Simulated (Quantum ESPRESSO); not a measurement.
Consider GeSe2 (I-4).

```xyz
6
Lattice="-2.7536 2.7536 4.9687 2.7536 -2.7536 4.9687 2.7536 2.7536 -4.9687" Properties=species:S:1:pos:R:3 pbc="T T T"
Se    1.3218    1.4660    3.6947
Se    1.2876    4.0754    1.2740
Se    1.4319    1.2876   -1.2740
Se    1.4660   -1.3218    6.2427
Ge    2.7536    0.0000    2.4844
Ge    0.0000    0.0000    4.9687
```

Absorber: atom 5, with 4 Se at 2.38 Å (distorted tetrahedral, site symmetry -4). Method: Quantum ESPRESSO XSpectra, PBE, full core hole (charged cell), 6-atom cell with 5.5 Å between holes, 4×4×4 k points, dipole transitions, Lorentzian half width 0.98 eV up to 4 eV, rising linearly to 1.75 eV at 25 eV (not a setting of the program: the run's 0.4 eV curve was folded afterwards with a further Lorentzian).

Q: Predict the near-edge structure at the Ge K edge.

Main maxima up to 30 eV above the zero (height): 2.9 eV (2.41) and 9.5 eV (0.88). A K edge sees empty p states on the absorber. 

The Ge K spectrum (energy from the lowest empty level; intensity scaled to a mean of 1 over the first 20 eV; folded afterwards to Lorentzian half width 0.98 eV up to 4 eV, rising linearly to 1.75 eV at 25 eV; the points at xe0, where the cut of filled states can leave a spike, are interpolated; polarised curves are means over the symmetry-equivalent atoms):

| E (eV) | isotropic | ε ⊥ c | ε ∥ c |
| --- | --- | --- | --- |
| -2.0 | 0.16 | 0.16 | 0.18 |
| -1.4 | 0.21 | 0.20 | 0.23 |
| -0.8 | 0.27 | 0.25 | 0.31 |
| -0.2 | 0.38 | 0.35 | 0.44 |
| 0.4 | 0.55 | 0.50 | 0.66 |
| 1.0 | 0.84 | 0.76 | 1.01 |
| 1.6 | 1.32 | 1.20 | 1.56 |
| 2.2 | 1.95 | 1.79 | 2.27 |
| 2.8 | 2.39 | 2.27 | 2.62 |
| 3.4 | 2.26 | 2.28 | 2.24 |
| 4.0 | 1.82 | 1.89 | 1.67 |
| 4.6 | 1.47 | 1.58 | 1.25 |
| 5.2 | 1.27 | 1.44 | 0.91 |
| 5.8 | 1.03 | 1.20 | 0.69 |
| 6.4 | 0.83 | 0.95 | 0.60 |
| 7.0 | 0.77 | 0.85 | 0.60 |
| 7.6 | 0.80 | 0.87 | 0.65 |
| 8.2 | 0.84 | 0.89 | 0.73 |
| 8.8 | 0.87 | 0.88 | 0.83 |
| 9.4 | 0.88 | 0.85 | 0.93 |
| 10.0 | 0.87 | 0.82 | 0.96 |
| 10.6 | 0.85 | 0.80 | 0.94 |
| 11.2 | 0.85 | 0.81 | 0.92 |
| 11.8 | 0.85 | 0.81 | 0.91 |
| 12.4 | 0.83 | 0.80 | 0.89 |
| 13.0 | 0.81 | 0.78 | 0.85 |
| 13.6 | 0.78 | 0.77 | 0.81 |
| 14.2 | 0.77 | 0.76 | 0.77 |
| 14.8 | 0.75 | 0.75 | 0.74 |
| 15.4 | 0.73 | 0.74 | 0.70 |
| 16.0 | 0.72 | 0.74 | 0.68 |
| 16.6 | 0.72 | 0.74 | 0.68 |
| 17.2 | 0.72 | 0.74 | 0.69 |
| 17.8 | 0.73 | 0.74 | 0.70 |
| 18.4 | 0.73 | 0.74 | 0.72 |
| 19.0 | 0.74 | 0.74 | 0.75 |
| 19.6 | 0.76 | 0.74 | 0.78 |
| 20.2 | 0.76 | 0.74 | 0.78 |
| 20.8 | 0.75 | 0.74 | 0.78 |
| 21.4 | 0.74 | 0.73 | 0.76 |
| 22.0 | 0.73 | 0.73 | 0.74 |
| 22.6 | 0.73 | 0.73 | 0.73 |
| 23.2 | 0.73 | 0.74 | 0.72 |
| 23.8 | 0.73 | 0.74 | 0.71 |
| 24.4 | 0.73 | 0.74 | 0.71 |
| 25.0 | 0.73 | 0.74 | 0.71 |
| 25.6 | 0.72 | 0.72 | 0.71 |
| 26.2 | 0.71 | 0.71 | 0.71 |
| 26.8 | 0.70 | 0.70 | 0.71 |
| 27.4 | 0.70 | 0.70 | 0.72 |
| 28.0 | 0.71 | 0.71 | 0.73 |
| 28.6 | 0.72 | 0.72 | 0.73 |
| 29.2 | 0.73 | 0.72 | 0.73 |
| 29.8 | 0.72 | 0.71 | 0.73 |
| 30.4 | 0.71 | 0.70 | 0.74 |
| 31.0 | 0.70 | 0.68 | 0.74 |
| 31.6 | 0.69 | 0.67 | 0.73 |

The crystal has 2 inequivalent Ge sites and not all are shown here, while a measurement adds them all. The holes are only 5.5 Å apart, so the shape is probably not converged with cell size; no larger cell was run here. The structure is a published determination, not relaxed.

Wall times of the underlying runs (PBE, GeSe2, 6 atoms, cutoff 40 Ry), all on 4 MPI ranks of Arm Neoverse V1, shared host:

| program | run | k-mesh | core hole | wall time |
| --- | --- | --- | --- | --- |
| Quantum ESPRESSO's pw.x | SCF | 7×7×7 | – | 26 s |
| Quantum ESPRESSO's pw.x | SCF | 4×4×4 | FCH | 8.3 s |
| Quantum ESPRESSO's xspectra.x | absorption spectrum | 4×4×4 | FCH | 43 s |

Each time is that of one step. Some steps read the files of earlier runs, which need not all be listed here.

[Banner, clock and machine lines of the logs are left out without a mark of their own.]

[Logs are printed without paths, hosts, clocks, repeated set-up lines and the standing remarks that a program may print on its own settings, such as how far it seeks lower states.]

[Hosts, paths, dates, database ids (printed as entryN), source tags and the programs' standing remarks are cut or masked in the printed files.]

[Lists of maxima count a maximum above −3 eV only where it reaches 4 % of the highest in the window and stands out from its surroundings by 2 % of it (1.5 % where it reaches 55 %); shoulders and weaker maxima are passed over, and of the rest the first, up to two pre-edge ones and the few strongest are named.]

[This study's Quantum ESPRESSO runs used version 7.5.]
